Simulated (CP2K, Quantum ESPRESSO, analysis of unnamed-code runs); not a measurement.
**SiO2 (P3_121):P_Si, a ladder of methods on one cell (CP2K)**

Question: at which Fermi levels does P_Si in SiO2 (P3_121) change its charge, and how much of the answer depends on the basis and the functional? The model is a cell of 72 host atoms with 1 Si taken out and 1 P put in.

Calculated with CP2K 2026.2; CP2K Gaussian and plane waves DFT, PBEsol, SR-DZVP basis, GTH potentials; charged supercells in a uniform background, point-charge correction with alignment at far sites; energies and band edges count from a defect-free reference that was run again at each level.

**1. Set-up**

The cell holds 72 atoms: 23 Si, 48 O and 1 P. Its edges and angles: a = 9.830 Å, b = 8.513 Å, c = 10.863 Å, α = 90.0°, β = 90.0°, γ = 90.0°. It derives from SiO2 (space group P3_121). Nearest the centre at fractional (0.481, 0.500, 0.665): P24 at 0.00 Å, O30 at 1.63 Å, O32 at 1.63 Å, O63 at 1.63 Å, O69 at 1.63 Å, Si57 at 3.04 Å, Si20 at 3.05 Å, Si55 at 3.05 Å.

Screening for the image-charge correction: ε∞ = (2.46, 2.46, 2.49), ε0 = (4.57, 4.57, 4.79), from a response run on this crystal (DFPT, PBEsol, Quantum ESPRESSO) at that run's own cell.

The cell's shortest repeat is 8.5 Å.

The lattice is that of the generated start and is not relaxed at this level, so the cell is under some stress. The defect cells started from host positions that belonged to a slightly different cell and were relaxed from there (far atoms can keep part of that offset, which is not corrected); the defect-free reference was therefore run again, with its atoms relaxed in this cell from the symmetric sites after random displacements of about 0.02 Å, and all energies, band edges, site potentials and the largest displacements by state count from it. The distances above are those of the first positions.

**2. Band edges**

Levels are counted from the valence top, which comes from the defect-free supercell, zone centre alone; the energy of the host comes from the defect-free supercell at the defects' own k-points, so that the host's part of the sampling error cancels.

The reference run again (same program, basis, grids and k-point as the defect cells; input and log not shown here) gives a total energy of -23541.482 eV, 0.899 eV below the mismatched cell, a highest filled level at 1.476 eV and a lowest empty one at 8.099 eV on its own zero.

The gap at this level is 6.62 eV. The plane-wave run of the sampling test gives 5.89 eV with the same functional, on its own k-points and positions; whether basis, potentials, k-points or positions make the difference was not traced.

Test of the sampling: at the zone centre alone the host's energy lies under 1 meV an atom above its value on a dense mesh of the primitive cell, both taken in plane waves, close enough for the relaxations.

**3. Relaxing each charge state**

Each state starts from the atoms near the defect displaced at random, so that no symmetry of the ideal site is imposed. An odd electron count needs spin polarisation, and the total moment is held fixed to keep the state apart from its neighbours in spin. Charge 0 is shown in full.

File defect.inp:

```
&GLOBAL
  PROJECT defect
  RUN_TYPE GEO_OPT
  PRINT_LEVEL LOW
&END GLOBAL
&FORCE_EVAL
  METHOD QS
  &DFT
    BASIS_SET_FILE_NAME BASIS_MOLOPT
    POTENTIAL_FILE_NAME GTH_POTENTIALS
    UKS T
    MULTIPLICITY 2
    &MGRID
      CUTOFF 500
      REL_CUTOFF 45
      NGRIDS 5
    &END MGRID
    &QS
      METHOD GPW
      EPS_DEFAULT 1.0E-10
      EXTRAPOLATION USE_PREV_P
    &END QS
    &SCF
      SCF_GUESS ATOMIC
      EPS_SCF 1.0E-5
      MAX_SCF 150
      ADDED_MOS 16 16
      CHOLESKY OFF
      EPS_EIGVAL 1.0E-7
      &DIAGONALIZATION ON
        ALGORITHM STANDARD
      &END DIAGONALIZATION
      &MIXING ON
        METHOD BROYDEN_MIXING
        ALPHA 0.2
        BETA 1.5
        NBUFFER 8
      &END MIXING
      &SMEAR ON
        METHOD FERMI_DIRAC
        ELECTRONIC_TEMPERATURE [K] 116.045
        FIXED_MAGNETIC_MOMENT 1
      &END SMEAR
    &END SCF
    &XC
      &XC_FUNCTIONAL
        &GGA_X_PBE_SOL
        &END GGA_X_PBE_SOL
        &GGA_C_PBE_SOL
        &END GGA_C_PBE_SOL
      &END XC_FUNCTIONAL
    &END XC
    &PRINT
      &KPOINTS ON
      &END KPOINTS
      &MULLIKEN ON
        &EACH
          QS_SCF 0
          GEO_OPT 0
          CELL_OPT 0
          MD 0
        &END EACH
        ADD_LAST NUMERIC
      &END MULLIKEN
      &MO ON
        ENERGIES T
        OCCUPATION_NUMBERS T
        &EACH
          QS_SCF 0
          GEO_OPT 0
          CELL_OPT 0
          MD 0
        &END EACH
        ADD_LAST NUMERIC
      &END MO
      &E_DENSITY_CUBE ON
        STRIDE 2 2 2
        &EACH
          QS_SCF 0
          GEO_OPT 0
          CELL_OPT 0
          MD 0
        &END EACH
        ADD_LAST NUMERIC
      &END E_DENSITY_CUBE
      &V_HARTREE_CUBE ON
        STRIDE 2 2 2
        &EACH
          QS_SCF 0
          GEO_OPT 0
          CELL_OPT 0
          MD 0
        &END EACH
        ADD_LAST NUMERIC
      &END V_HARTREE_CUBE
    &END PRINT
  &END DFT
  &SUBSYS
    &CELL
      A 9.8299324000 0.0000000000 0.0000000000
      B 0.0000000000 8.5129712000 0.0000000000
      C 0.0000000000 0.0000000000 10.8626022000
      PERIODIC XYZ
    &END CELL
    &COORD
      Si  1.3490129861 2.3044293028 0.0259415667
      Si  3.7539189609 6.5210112443 0.0621830813
      Si  1.3455539861 6.2035273028 3.6282905667
      Si  3.7735729295 1.9577146195 3.5883980615
      Si  2.2813249861 0.0355733028 1.8295735667
      Si  4.7282849861 4.2581953028 1.8286345667
      O   0.4131399861 1.7474973028 4.2041015667
      O   2.8618488667 5.9806180731 4.2543962490
      O   0.8083639861 3.7261913028 0.6076215667
      O   3.2172789861 7.9431663028 0.6019725667
      O   1.3270969861 7.2944023028 2.4098355667
      O   3.7793329861 3.0691723028 2.4094835667
      O   1.3339099861 1.2324703028 1.2586085667
      O   3.7840059861 5.4582083028 1.2594855667
      O   0.8113239861 4.7775493028 3.0464335667
      O   3.2250419861 0.5612353028 3.0557425667
      O   0.4064669861 6.7440453028 4.8507695667
      O   2.8202513621 2.5586017665 4.8294606842
      Si  1.3559166519 2.3261464419 5.4702357749
      Si  3.7883149831 6.5655700056 5.4633308294
      Si  1.3651632804 6.2439568161 9.0491459990
      Si  3.8026292768 1.9982498482 8.9825870315
      Si  2.2786759861 0.0394003028 7.2301075667
      P   4.7143746585 4.2941891999 7.2587689710
      O   0.4134089861 1.7515703028 9.6057455667
      O   2.8360123914 5.9459341193 9.6466518450
      O   0.7373800523 3.7036403502 6.0356687032
      O   3.2156180754 7.8971291278 5.9921267245
      O   1.3265539861 7.2964283028 7.8104935667
      O   3.8291811118 3.0801717457 7.8054024588
      O   1.3323029861 1.2386633028 6.6611735667
      O   3.7987324277 5.4395523605 6.7020318070
      O   0.8526472129 4.7930121442 8.4220947696
      O   3.2140900168 0.5545057552 8.4066451761
      O   0.4089659861 6.7421393028 10.2522595667
      O   2.8629463618 2.4780216585 10.2361158566
      Si  6.2677777093 2.3418730952 0.0203103746
      Si  8.6614439861 6.5145433028 0.0311445667
      Si  6.2197549333 6.1609061613 3.6491017030
      Si  8.6663439861 1.9816093028 3.6256465667
      Si  7.1798829861 0.0351293028 1.8274695667
      Si  9.6103179861 4.2498833028 1.8287575667
      O   5.2840457579 1.7383701968 4.2532227822
      O   7.7269679861 5.9675403028 4.2089555667
      O   5.6921386518 3.7486720698 0.6385264180
      O   8.1212119861 7.9401023028 0.6057045667
      O   6.2265129861 7.2930893028 2.4065445667
      O   8.6419489861 3.0726023028 2.4073995667
      O   6.2370719861 1.2356653028 1.2591795667
      O   8.6386859861 5.4249963028 1.2510465667
      O   5.7038884727 4.7457973165 3.0660907859
      O   8.1248449861 0.5556323028 3.0536875667
      O   5.3153924701 6.7995233465 4.8457633915
      O   7.7399194932 2.5374517507 4.9039132169
      Si  6.2507955719 2.3507776745 5.4402853929
      Si  8.6584889861 6.5234203028 5.4293645667
      Si  6.2762508350 6.2214352656 9.0221108216
      Si  8.6654579861 1.9839343028 9.0269505667
      Si  7.1789829861 0.0356643028 7.2291405667
      Si  9.5954779861 4.2599863028 7.2316885667
      O   5.3116941922 1.7857645614 9.6350662978
      O   7.7841537388 5.9545798756 9.6134342704
      O   5.7097534114 3.6960722803 5.9936881665
      O   8.1191469861 7.9472923028 6.0042135667
      O   6.2461261567 7.2795491120 7.7643798969
      O   8.6514626569 3.0357951362 7.8325287678
      O   6.2196864107 1.1969024085 6.6347479027
      O   8.6375008052 5.4674421320 6.6159784433
      O   5.7023553070 4.8172326697 8.4723586387
      O   8.1251519861 0.5573923028 8.4542815667
      O   5.2548022960 6.7655987497 10.2360351504
      O   7.7412589861 2.5305013028 10.2569925667
    &END COORD
    &KIND Si
      BASIS_SET DZVP-MOLOPT-SR-GTH-q4
      POTENTIAL GTH-PBE-q4
    &END KIND
    &KIND O
      BASIS_SET DZVP-MOLOPT-SR-GTH-q6
      POTENTIAL GTH-PBE-q6
    &END KIND
    &KIND P
      BASIS_SET DZVP-MOLOPT-SR-GTH-q5
      POTENTIAL GTH-PBE-q5
    &END KIND
    &PRINT
      &ATOMIC_COORDINATES ON
      &END ATOMIC_COORDINATES
      &CELL ON
      &END CELL
    &END PRINT
  &END SUBSYS
  &PRINT
    &FORCES ON
    &END FORCES
  &END PRINT
&END FORCE_EVAL
&MOTION
  &GEO_OPT
    OPTIMIZER BFGS
    MAX_ITER 80
    MAX_FORCE [eV*angstrom^-1] 0.04
    RMS_FORCE [eV*angstrom^-1] 0.04
    MAX_DR 5.0E-2
    RMS_DR 3.0E-2
  &END GEO_OPT
  &PRINT
    &TRAJECTORY ON
    &END TRAJECTORY
    &CELL ON
    &END CELL
    &FORCES ON
    &END FORCES
    &RESTART OFF
    &END RESTART
    &RESTART_HISTORY OFF
    &END RESTART_HISTORY
  &END PRINT
&END MOTION
```

Launch:

```sh
OMP_NUM_THREADS=1 cp2k.psmp -i defect.inp -o defect.out
```

Numbers of over 12 decimals in the logs are rounded to 6 here.

What it wrote:

```text
CP2K| version string:                                       CP2K version 2026.2
 CP2K| Input file name                                                defect.inp

[...]
GLOBAL| Basis set file name                                        BASIS_MOLOPT
 GLOBAL| Potential file name                                      GTH_POTENTIALS
[...]
GLOBAL| Project name                                                     defect
 GLOBAL| Run type                                                        GEO_OPT
[...]
GLOBAL| Total number of message passing processes                             1
 GLOBAL| Number of threads for this process                                    1
[...]
CELL| Volume [angstrom^3]:                                           909.003532
 CELL| Vector a [angstrom]:       9.830     0.000     0.000   |a| =     9.829932
 CELL| Vector b [angstrom]:       0.000     8.513     0.000   |b| =     8.512971
 CELL| Vector c [angstrom]:       0.000     0.000    10.863   |c| =    10.862602
 CELL| Angle (b,c), alpha [degree]:                                    90.000000
 CELL| Angle (a,c), beta  [degree]:                                    90.000000
 CELL| Angle (a,b), gamma [degree]:                                    90.000000
 CELL| Numerically orthorhombic:                                             YES
 CELL| Periodicity                                                           XYZ

[...]
TOTAL NUMBERS AND MAXIMUM NUMBERS

  Total number of            - Atomic kinds:                                   3
                             - Atoms:                                         72
                             - Shell sets:                                    72
                             - Shells:                                       360
                             - Primitive Cartesian functions:                336
                             - Cartesian basis functions:                   1008
                             - Spherical basis functions:                    936

  Maximum angular momentum of- Orbital basis functions:                        2
                             - Local part of the GTH pseudopotential:          2
                             - Non-local part of the GTH pseudopotential:      2

 MODULE QUICKSTEP: ATOMIC COORDINATES IN ANGSTROM

   Atom Kind Element         X             Y             Z       Z(eff)     Mass
[... as in the input ...]

 SCF PARAMETERS         Density guess:                                    ATOMIC
                        --------------------------------------------------------
                        max_scf:                                             150
                        max_scf_history:                                       0
                        max_diis:                                              4
                        --------------------------------------------------------
                        eps_scf:                                        1.00E-05
                        eps_scf_history:                                0.00E+00
                        eps_diis:                                       1.00E-01
                        eps_eigval:                                     1.00E-07
                        --------------------------------------------------------
                        level_shift [a.u.]:                             0.000000
                        added MOs                                        16   16
                        --------------------------------------------------------
                        Mixing method:                            BROYDEN_MIXING
                                                charge density mixing in g-space
                        --------------------------------------------------------
                        Smear method:                                FERMI_DIRAC
                        Electronic temperature [K]:                        116.0
                        Electronic temperature [a.u.]:                  3.67E-04
                        Accuracy threshold:                             1.00E-10
                        Fixed magnetic moment set to:                        1.0
                        --------------------------------------------------------
                        No outer SCF

 BFGS| Use rational function optimization for step estimation:                NO
 BFGS| Use model Hessian for initial guess:                                  YES
 BFGS| Restart Hessian:                                                       NO
 BFGS| Trust radius:                                                       0.472

[...]
***                     STARTING GEOMETRY OPTIMIZATION                      ***
 ***                                   BFGS                                  ***
[...]
Extrapolation method: initial_guess

 Spin 1

 Number of electrons:                                                        193
 Number of occupied orbitals:                                                193
 Number of molecular orbitals:                                               209

 Spin 2

 Number of electrons:                                                        192
 Number of occupied orbitals:                                                192
[...]
***                    GEOMETRY OPTIMIZATION COMPLETED                      ***
[...]
write_final_structure: Optimization converged, writing XYZ file gladly:
  defect-FINAL-1_29.xyz

 write_final_structure: Optimization converged, writing CIF file gladly:
  defect-FINAL-1_29.cif

 write_final_structure: Done!

                    Reevaluating energy at the minimum

 Extrapolation method: previous_p

 Spin 1

 Number of electrons:                                                        193
 Number of occupied orbitals:                                                193
 Number of molecular orbitals:                                               209

 Spin 2

 Number of electrons:                                                        192
 Number of occupied orbitals:                                                192
 Number of molecular orbitals:                                               208

 Number of orbital functions:                                                936
 Number of independent orbital functions:                                    936

 SCF WAVEFUNCTION OPTIMIZATION

  Step     Update method    Convergence         Total energy    Change
  ------------------------------------------------------------------------------
     1 Broy./Diag. 0.20E+00     0.00001193      -867.6018788862 -8.68E+02
     2 Broy./Diag. 0.20E+00     0.00000190      -867.6019223134 -4.34E-05

  *** SCF run converged in     2 steps ***

  Electronic density on regular grids:       -384.9999999984        0.0000000016
  Core density on regular grids:              384.9999999760       -0.0000000240
  Total charge density on r-space grids:       -0.0000000224
  Total charge density g-space grids:          -0.0000000224

  Overlap energy of the core charge distribution:               6.27311e-07
  Self energy of the core charge distribution:              -2245.592626
  Core Hamiltonian energy:                                    631.470397
  Hartree energy:                                             945.794214
  Exchange-correlation energy:                               -199.273908
  Electronic entropic energy:                                  -0.000000
  Fermi energy:                                                 0.254285

  Total energy:                                              -867.601922
  Total energy (extrapolated to T->0):                       -867.601922

 MO| ALPHA EIGENVALUES AND OCCUPATION NUMBERS
 MO|
 MO|  Index      Eigenvalue [a.u.]        Eigenvalue [eV]             Occupation
 [... lower levels ...]
 MO|    184               0.044691               1.216116               1.000000
 MO|    185               0.045465               1.237154               1.000000
 MO|    186               0.046100               1.254450               1.000000
 MO|    187               0.046632               1.268922               1.000000
 MO|    188               0.049408               1.344454               1.000000
 MO|    189               0.051077               1.389865               1.000000
 MO|    190               0.053514               1.456201               1.000000
 MO|    191               0.054426               1.481004               1.000000
 MO|    192               0.055402               1.507566               1.000000
 MO|    193               0.182273               4.959909               1.000000
[...]
MO| Sum:                                                             193.000000
 MO| E(Fermi):            0.290400 a.u.          7.902190 eV
 MO| Band gap:            0.119844 a.u.          3.261129 eV

 MO| BETA EIGENVALUES AND OCCUPATION NUMBERS
 MO|
 MO|  Index      Eigenvalue [a.u.]        Eigenvalue [eV]             Occupation
 [... lower levels ...]
[...]
MO|    204               0.371236              10.101847               0.000000
 MO|    205               0.379246              10.319813               0.000000
 MO|    206               0.381106              10.370413               0.000000
 MO|    207               0.382979              10.421389               0.000000
 MO|    208               0.384152              10.453298               0.000000
 MO| Sum:                                                             192.000000
 MO| E(Fermi):            0.218169 a.u.          5.936678 eV
 MO| Band gap:            0.173292 a.u.          4.715512 eV

  Integrated spin density:                                          1.0000000000
  Integrated absolute spin density:                                 1.0586394985

 The sum of alpha and beta density is written in Cube    file format to the file:

 defect-ELECTRON_DENSITY-1_29.cube

 The spin density is written in Cube    file format to the file:

 defect-SPIN_DENSITY-1_29.cube

 !-----------------------------------------------------------------------------!
                     Mulliken Population Analysis

 #  Atom  Element  Kind  Atomic population (alpha,beta) Net charge  Spin moment
       1     Si       1         1.561070     1.559854     0.879077     0.001216
       2     Si       1         1.559800     1.559113     0.881087     0.000687
       3     Si       1         1.558912     1.558712     0.882377     0.000200
       4     Si       1         1.560420     1.559744     0.879835     0.000676
       5     Si       1         1.556948     1.556429     0.886623     0.000519
       6     Si       1         1.561899     1.561192     0.876910     0.000707
       7     O        2         3.221734     3.221755    -0.443489    -0.000021
       8     O        2         3.222175     3.222098    -0.444273     0.000077
       9     O        2         3.218906     3.218876    -0.437782     0.000030
      10     O        2         3.222463     3.222491    -0.444954    -0.000028
[...]
68     O        2         3.218323     3.218385    -0.436708    -0.000061
      69     O        2         3.184077     3.186049    -0.370126    -0.001971
      70     O        2         3.218537     3.218439    -0.436976     0.000097
      71     O        2         3.220529     3.219482    -0.440011     0.001046
      72     O        2         3.219097     3.219046    -0.438142     0.000051
 # Total charge and spin      193.000000   192.000000    -0.000000     1.000000

 !-----------------------------------------------------------------------------!

 ENERGY| Total FORCE_EVAL ( QS ) energy [hartree]           -867.601922
```

It took 2 h on 1 thread of Arm Neoverse V1, shared host; peak memory 2.8 GiB.

The trajectory file begins after the first move, so step 0 below is not the start; the moves count from the displaced start. The last entry is the final structure solved once more.

(Part 1 of 2 ends here.)

[Logs are printed without paths, hosts, clocks, repeated set-up lines and the standing remarks that a program may print on its own settings, such as how far it seeks lower states.]

[Hosts, paths, dates, database ids (printed as entryN), source tags and the programs' standing remarks are cut or masked in the printed files.]

[For some hosts the program warned that the k-mesh of the response run may be too coarse for force constants and the static dielectric constant; such warnings are not shown here.]

[Charge tables in the logs are Mulliken or Hirshfeld populations, whose sizes and signs can differ; where basis functions stand at a vacancy, SIESTA counts their charge against the missing atom's valence.]

[In relaxation paths of CP2K, step 0 can be the structure after the first move, since the trajectory file begins there, and the last row can be the final structure solved once more.]

[This study's Quantum ESPRESSO runs used version 7.5.]
